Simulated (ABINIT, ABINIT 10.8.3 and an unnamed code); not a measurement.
# Excitons of LiHS (Ama2): kernels and approximations

Wanted: excitons and ε₂ of LiHS (Ama2), with cost.

Program: ABINIT 10.8.3 and the unnamed code. Level of theory: PBEsol and many-body steps on it, plane waves. Results are calculated unless marked as measured.

This is a report of a sequence of runs, with most program output left out.

**1. The starting structure**

It takes space group Ama2 (No. 40, orthorhombic). Conventional cell: a = 6.157 Å, b = 5.618 Å, c = 5.515 Å, α = 90.00°, β = 90.00°, γ = 90.00°. Nearest to Li lie 4 S at 2.49 to 2.51 Å. H has 1 S at 1.35 Å nearest. Nearest to S lie 1 H at 1.35 Å and 4 Li at 2.49 to 2.51 Å. Farther neighbours and most contacts between anions are not listed.

The cell and positions come from the Crystallography Open Database and are kept as given unless a step says otherwise.

**2. Empty states on the mesh, 2×2×2 mesh, 60 bands**

This step: ABINIT 10.8.3; DFT, PBEsol, plane waves, norm-conserving pseudopotentials.

The sums over transitions need many empty states on a uniform mesh; this step solves for them.

Input file run.abi:

```
acell 3*1.0 Angstrom
rprim 
  6.156870000000 0.000000000000 0.000000000000
  0.000000000000 2.809205000000 2.757390000000
  0.000000000000 -2.809205000000 2.757390000000
ntypat 3
znucl 3 1 16
natom 6
typat 1 1 2 2 3 3
xred 
  0.500000000000 0.501660000000 0.501660000000
  0.000000000000 0.501660000000 0.501660000000
  0.250000000000 0.133090000000 0.983490000000
  0.750000000000 0.983490000000 0.133090000000
  0.750000000000 0.998760000000 0.475340000000
  0.250000000000 0.475340000000 0.998760000000
pp_dirpath "pseudos"
pseudos "Li.upf, H.upf, S.upf"
ecut 33
ngkpt 2 2 2
nshiftk 1
shiftk 0 0 0
kptopt 1
chksymbreak 0
iscf -2
irdden 1
istwfk *1
nband 60
nbdbuf 4
tolwfr 1e-09
nstep 60
prtvol 0
indata_prefix "in"
outdata_prefix "out"
tmpdata_prefix "tmp"
```

The run is started by

```console
OMP_NUM_THREADS=1 mpirun -n 4 abinit run.abi > log
```

This step gave:

- gap: 3.330 eV
- k of the valence top: 0, 0, 0
- k of the conduction bottom: 0, 0, 0
- least direct gap: 3.330 eV
- k points computed: 6
- lowest point of the top converged band, above the valence top: 29.23 eV

On this mesh the gap is 3.330 eV.

The density comes from a self-consistent run that is not shown.

**3. Screening, 2×2×2 mesh, 56 bands, screening to 98 eV**

The RPA dielectric matrix is built and inverted for each q.

This step: RPA screening on PBEsol, plane waves, norm-conserving pseudopotentials.

run.abi: that of step 2 with these lines changed.

```diff
@@ -24,10 +24,11 @@
 chksymbreak 0
-iscf -2
-irdden 1
 istwfk *1
-nband 60
-nbdbuf 4
-tolwfr 1e-09
-nstep 60
-prtvol 0
+occopt 1
+irdwfk 1
+optdriver 3
+nband 56
+ecuteps 3.6
+inclvkb 2
+awtr 1
+symchi 1
 indata_prefix "in"
```

This step gave:

- ε∞ with local fields, on this mesh, along the program's q direction: 3.729
- the same without local fields: 4.615
- plasma frequency: 17.00 eV
- plane waves in the screening matrix: 201

Local fields lower ε∞ by 19 %. On a Γ-centred mesh this coarse the value itself is usually too large, while a short band sum pulls it down.

**4. Self-energy, 2×2×2 mesh, 56 bands, screening to 98 eV**

The self-energy is evaluated for the states that the input lists, and the levels follow from it, in one-shot runs by the linearised quasiparticle equation.

This step: G0W0 on PBEsol, plane waves, norm-conserving pseudopotentials.

run.abi: that of step 3 with these lines changed.

```diff
@@ -27,8 +27,15 @@
 irdwfk 1
-optdriver 3
+optdriver 4
 nband 56
+gwcalctyp 0
+ecutsigx 33
+symsigma 1
+nkptgw 1
+kptgw 
+  0.0000000000 0.0000000000 0.0000000000
+bdgw 
+  9 12
 ecuteps 3.6
-inclvkb 2
-awtr 1
-symchi 1
+irdscr 1
+ppmodel 1
 indata_prefix "in"
```

This step gave:

| Item | Value |
| --- | --- |
| G0W0 gap on the points computed | 5.441 eV |
| starting gap on the mesh | 3.330 eV |
| k of the valence top | 0, 0, 0 |
| k of the conduction bottom | 0, 0, 0 |
| least direct G0W0 gap on the computed points | 5.441 eV |

The gap on the mesh goes from 3.33 eV to 5.44 eV, a correction of +2.11 eV.

The gap opens by 2.111 eV; the next steps shift the empty bands rigidly by 2.111 eV.

**5. Excitons**

Optical absorption needs the electron-hole interaction, solved here in a basis of vertical transitions on the mesh.

This step: Bethe-Salpeter equation on PBEsol with a scissors shift, plane waves, norm-conserving pseudopotentials.

run.abi: that of step 4 with these lines changed.

```diff
@@ -27,15 +27,17 @@
 irdwfk 1
-optdriver 4
-nband 56
-gwcalctyp 0
-ecutsigx 33
-symsigma 1
-nkptgw 1
-kptgw 
-  0.0000000000 0.0000000000 0.0000000000
-bdgw 
-  9 12
+optdriver 99
+bs_calctype 1
+mbpt_sciss 2.111 eV
+bs_loband 5
+nband 16
+bs_exchange_term 1
+bs_coulomb_term 11
+bs_coupling 0
+bs_algorithm 1
+bs_freq_mesh 0 11 0.1 eV
+zcut 0.15 eV
 ecuteps 3.6
+ecutwfn 16.5
+inclvkb 2
 irdscr 1
-ppmodel 1
 indata_prefix "in"
```

This step gave:

```
direct gap of the transition levels                            : 5.441 eV
transitions in the window                                      : 288
first strong exciton (over a fiftieth of the strongest listed) : 4.420 eV
lowest state                                                   : 4.420 eV
binding of the lowest state below the direct gap               : 1.021 eV
Coulomb term of one mesh cell                                  : 1.200 eV
```

The binding is 0.85 times the screened Coulomb term of one mesh cell (1.20 eV), so it is not shown settled.

The lowest state lies at 4.420 eV, 1.021 eV under the direct gap.

Lines within 3 meV are set at the lowest of them, and the highest group, which the list may cut short, is left out. Exciton lines, with heights relative to the strongest:

```
position (eV)  lines merged  oscillator strength, relative
        4.420             1                             47
        4.752             1                             25
        4.771             1                            8.9
        4.804             1                            0.0
        5.425             1                            1.1
        5.429             1                            1.4
        5.602             1                            0.0
        5.644             1                             38
        5.798             1                            2.1
        5.808             1                            0.1
        5.835             1                             93
        5.843             1                            100
        5.862             2                            0.5
```

The ε₂ has structure finer than the step of the table below, so its rows give means over 0.25 eV, whole bins alone (the curve runs from 0 to 10.9 eV). Peaks (eV: height): BSE 5.900: 10.7, 6.200: 11.3, 6.900: 11.6, 8.100: 5.20, 9.100: 5.19; no electron-hole interaction 7.200: 3.96, 9.300: 13.0; Kohn-Sham, no shift 5.100: 4.01, 7.200: 12.9.

Mean over the three Cartesian directions of q; broadening 0.15 eV; transition window only. Limits: finite bands, cutoff and mesh; coarse k mesh; exciton not shown settled in the k mesh. The ε₂ by photon energy; means over each step:

```
photon energy (eV)      BSE  no electron-hole interaction  Kohn-Sham, no shift
              0.25  0.00473                       0.00228              0.00586
              0.50  0.00957                       0.00459               0.0119
              0.75   0.0146                       0.00695               0.0183
              1.00   0.0200                       0.00940               0.0252
              1.25   0.0258                        0.0120               0.0331
              1.50   0.0322                        0.0147               0.0422
              1.75   0.0394                        0.0177               0.0534
              2.00   0.0478                        0.0208               0.0679
              2.25   0.0577                        0.0244               0.0883
              2.50   0.0698                        0.0283                0.121
              2.75   0.0850                        0.0328                0.189
              3.00    0.105                        0.0379                0.411
              3.25    0.133                        0.0440                 1.18
              3.50    0.176                        0.0513                0.949
              3.75    0.252                        0.0604                0.645
              4.00    0.443                        0.0723                0.800
              4.25     1.20                        0.0887                0.899
              4.50     1.89                         0.114                 1.11
              4.75     1.74                         0.160                 1.41
              5.00     1.18                         0.282                 2.83
              5.25     1.38                         0.796                 3.00
              5.50     3.21                          1.27                 3.28
              5.75     8.18                         0.653                 5.86
              6.00     9.96                         0.773                 7.19
              6.25     9.64                         0.816                 7.72
              6.50     5.90                          1.03                 8.50
              6.75     7.59                          1.26                 10.1
              7.00     10.1                          1.98                 12.5
              7.25     5.88                          3.40                 11.6
              7.50     4.65                          2.65                 6.95
              7.75     4.26                          4.94                 4.67
              8.00     4.81                          6.42                 4.20
              8.25     3.90                          7.86                 3.96
              8.50     2.58                          7.83                 3.95
              8.75     2.89                          9.28                 2.48
              9.00     4.32                          11.6                 2.31
              9.25     3.58                          12.6                 2.03
              9.50     2.34                          8.99                 1.67
              9.75     2.58                          5.28                 1.16
             10.00     2.22                          4.46                0.841
             10.25     1.83                          3.85                 1.17
             10.50     2.03                          4.27                 1.36
             10.75     1.35                          3.02                0.892
```

**6. Triplet (no exchange term)**

run.abi: that of step 5 with these lines changed.

```diff
@@ -30,5 +30,5 @@
 mbpt_sciss 2.111 eV
-bs_loband 5
-nband 16
-bs_exchange_term 1
+bs_loband 7
+nband 14
+bs_exchange_term 0
 bs_coulomb_term 11
@@ -36,3 +36,3 @@
 bs_algorithm 1
-bs_freq_mesh 0 11 0.1 eV
+bs_freq_mesh 0 9 0.05 eV
 zcut 0.15 eV
```

The lowest triplet lies at 4.208 eV; without spin-orbit coupling triplets are dark, so no spectrum is read.

**7. Beyond Tamm-Dancoff**

run.abi: that of step 6 with these lines changed.

```diff
@@ -32,5 +32,5 @@
 nband 14
-bs_exchange_term 0
+bs_exchange_term 1
 bs_coulomb_term 11
-bs_coupling 0
+bs_coupling 1
 bs_algorithm 1
```

Numbers from this step:

| Quantity | Value |
| --- | --- |
| direct gap of the transition levels | 5.441 eV |
| transitions in the window | 128 |
| lowest state | 4.43 eV |
| binding of the lowest state below the direct gap | 1.011 eV |
| Coulomb term of one mesh cell | 1.200 eV |

The binding is 0.84 times the screened Coulomb term of one mesh cell (1.20 eV), so it is not shown settled.

The lowest state lies at 4.430 eV, 1.011 eV under the direct gap.

The ε₂ has structure finer than the step of the table below, so its rows give means over 0.25 eV, whole bins alone (the curve runs from 0 to 9 eV). Peaks (eV: height): BSE 5.850: 10.4, 6.200: 10.6, 8.050: 3.59; no electron-hole interaction 5.450: 1.60, 7.250: 3.85, 8.200: 7.71, 8.750: 6.29; Kohn-Sham, no shift 3.350: 1.58, 5.100: 3.89, 6.100: 7.71, 6.600: 6.31, 8.400: 2.42.

Mean over the three Cartesian directions of q; broadening 0.15 eV; transition window only. Limits: finite bands, cutoff and mesh; coarse k mesh; exciton not shown settled in the k mesh. Table of ε₂ by photon energy; means over each step:

```
photon energy (eV)      BSE  no electron-hole interaction  Kohn-Sham, no shift
              0.25  0.00331                       0.00163              0.00446
              0.50  0.00670                       0.00327              0.00903
              0.75   0.0102                       0.00494               0.0139
              1.00   0.0140                       0.00667               0.0193
              1.25   0.0182                       0.00853               0.0255
              1.50   0.0228                        0.0105               0.0329
              1.75   0.0280                        0.0126               0.0422
              2.00   0.0342                        0.0150               0.0546
              2.25   0.0416                        0.0176               0.0725
              2.50   0.0508                        0.0206                0.103
              2.75   0.0625                        0.0240                0.166
              3.00   0.0781                        0.0280                0.370
              3.25    0.100                        0.0328                 1.19
              3.50    0.135                        0.0387                0.905
              3.75    0.197                        0.0463                0.593
              4.00    0.350                        0.0564                0.759
              4.25    0.972                        0.0708                0.843
              4.50     1.68                        0.0936                 1.03
              4.75     1.57                         0.137                 1.31
              5.00    0.994                         0.249                 2.76
              5.25     1.13                         0.747                 2.84
              5.50     2.68                          1.28                 2.99
              5.75     7.66                         0.593                 5.65
              6.00     9.22                         0.738                 6.70
              6.25     9.13                         0.748                 6.41
              6.50     4.11                         0.967                 5.55
              6.75     1.73                          1.18                 5.78
              7.00     1.89                          1.83                 4.65
              7.25     2.06                          3.38                 4.56
              7.50     2.36                          2.37                 3.94
              7.75     2.55                          4.75                 1.99
              8.00     3.26                          5.96                 1.51
              8.25     2.54                          7.15                 2.03
              8.50     1.75                          5.45                 1.94
              8.75     1.87                          5.96                0.895
```

**8. Dielectric constant by perturbation theory**

This step: unnamed code; DFT, PBEsol, linear response to an electric field, plane waves, PAW.

The response to a uniform field gives ε∞, a yardstick for the screening that GW builds on its mesh.

Input file input.yaml:

```yaml
crystal:
  lattice:
    - [6.15687, 0.0, 0.0]
    - [0.0, 2.809205, 2.75739]
    - [0.0, -2.809205, 2.75739]
  atoms:
    - { symbol: Li, position: [0.5, 0.50166, 0.50166] }
    - { symbol: Li, position: [0.0, 0.50166, 0.50166] }
    - { symbol: H, position: [0.25, 0.13309, 0.98349] }
    - { symbol: H, position: [0.75, 0.98349, 0.13309] }
    - { symbol: S, position: [0.75, 0.99876, 0.47534] }
    - { symbol: S, position: [0.25, 0.47534, 0.99876] }
kpoints:
  mp_grid: { grid: [4, 6, 6] }
hamiltonian:
  xc: pbesol
scf:
  occupations: { method: fixed }
dielectric: {}
```

The run is started by

```console
dft run input.yaml --threads 4 --pin off --max-ram 5529MiB --backend cpu --events-out ev --progress --plain --runs-dir out
```

The job ended after 24 s (4 threads; peak memory 0.76 GiB).

The field response gives a mean ε∞ of 3.17, which the model screening below takes as its input.

**9. Model screening**

This step: ABINIT 10.8.3; Bethe-Salpeter equation on PBEsol with a scissors shift, plane waves, norm-conserving pseudopotentials.

run.abi: that of step 7 with these lines changed.

```diff
@@ -30,9 +30,9 @@
 mbpt_sciss 2.111 eV
-bs_loband 7
-nband 14
+bs_loband 5
+nband 16
 bs_exchange_term 1
-bs_coulomb_term 11
-bs_coupling 1
-bs_algorithm 1
-bs_freq_mesh 0 9 0.05 eV
+bs_coulomb_term 21
+bs_coupling 0
+bs_algorithm 2
+bs_freq_mesh 0 11 0.1 eV
 zcut 0.15 eV
@@ -41,3 +41,6 @@
 inclvkb 2
-irdscr 1
+mdf_epsinf 3.17
+irdden 1
+bs_haydock_niter 300
+bs_haydock_tol -0.02 0
 indata_prefix "in"
```

The run is started by

```console
OMP_NUM_THREADS=1 mpirun -n 4 abinit run.abi > log
```

Numbers from this step:

```
direct gap of the transition levels : 5.441 eV
transitions in the window           : 288
Coulomb term of one mesh cell       : 1.412 eV
```

**10. Empty states on the mesh, 2×4×4 mesh, 28 bands**

This step: DFT, PBEsol, plane waves, norm-conserving pseudopotentials.

run.abi: that of step 9 with these lines changed.

```diff
@@ -19,28 +19,15 @@
 ecut 33
-ngkpt 2 2 2
+ngkpt 2 4 4
 nshiftk 1
-shiftk 0 0 0
-kptopt 1
+shiftk 0.11 0.21 0.31
+kptopt 3
 chksymbreak 0
+iscf -2
+irdden 1
 istwfk *1
-occopt 1
-irdwfk 1
-optdriver 99
-bs_calctype 1
-mbpt_sciss 2.111 eV
-bs_loband 5
-nband 16
-bs_exchange_term 1
-bs_coulomb_term 21
-bs_coupling 0
-bs_algorithm 2
-bs_freq_mesh 0 11 0.1 eV
-zcut 0.15 eV
-ecuteps 3.6
-ecutwfn 16.5
-inclvkb 2
-mdf_epsinf 3.17
-irdden 1
-bs_haydock_niter 300
-bs_haydock_tol -0.02 0
+nband 28
+nbdbuf 4
+tolwfr 1e-09
+nstep 60
+prtvol 0
 indata_prefix "in"
```

This step gave:

```
gap                                                           : 3.598 eV
k of the valence top                                          : 0.055, 0.0525, 0.0775
k of the conduction bottom                                    : 0.055, 0.0525, 0.0775
least direct gap                                              : 3.598 eV
k points computed                                             : 32
lowest point of the top converged band, above the valence top : 13.22 eV
```

On this mesh the gap is 3.598 eV.

**11. Denser, shifted k mesh (2×4×4)**

This step: Bethe-Salpeter equation on PBEsol with a scissors shift, plane waves, norm-conserving pseudopotentials.

run.abi: that of step 10 with these lines changed.

```diff
@@ -24,10 +24,23 @@
 chksymbreak 0
-iscf -2
+istwfk *1
+occopt 1
+irdwfk 1
+optdriver 99
+bs_calctype 1
+mbpt_sciss 2.111 eV
+bs_loband 5
+nband 17
+bs_exchange_term 1
+bs_coulomb_term 21
+bs_coupling 0
+bs_algorithm 2
+bs_freq_mesh 0 12 0.1 eV
+zcut 0.15 eV
+ecuteps 3
+ecutwfn 16.5
+inclvkb 2
+mdf_epsinf 3.17
 irdden 1
-istwfk *1
-nband 28
-nbdbuf 4
-tolwfr 1e-09
-nstep 60
-prtvol 0
+bs_haydock_niter 300
+bs_haydock_tol -0.02 0
 indata_prefix "in"
```

This step gave:

```yaml
direct_gap_of_the_transition_levels: 5.709 eV
transitions_in_the_window: 1344
coulomb_term_of_one_mesh_cell: 0.8898 eV
```

[end of part 1 of 2]

[Paths, hosts, dates, memory and timing lines, banners, echoed tables and standing remarks are left out of the program output.]

[Logs are printed without paths, hosts, clocks, repeated set-up lines and the standing remarks that a program may print on its own settings, such as how far it seeks lower states.]

[Runs of the session that timed out or met a known fault of the program may be left out.]

[Hosts, paths, dates, database ids (printed as entryN), source tags and the programs' standing remarks are cut or masked in the printed files.]

[G0W0 gaps are taken among the corrected bands and points alone; a level outside them can change the order at an edge.]

[Where the unnamed code stands beside ABINIT at settings called matched, ABINIT's density can come from a denser mesh and the files from another edition; pairs whose starting gaps differed by over 0.03 eV were left out, so agreement reads better than it is.]
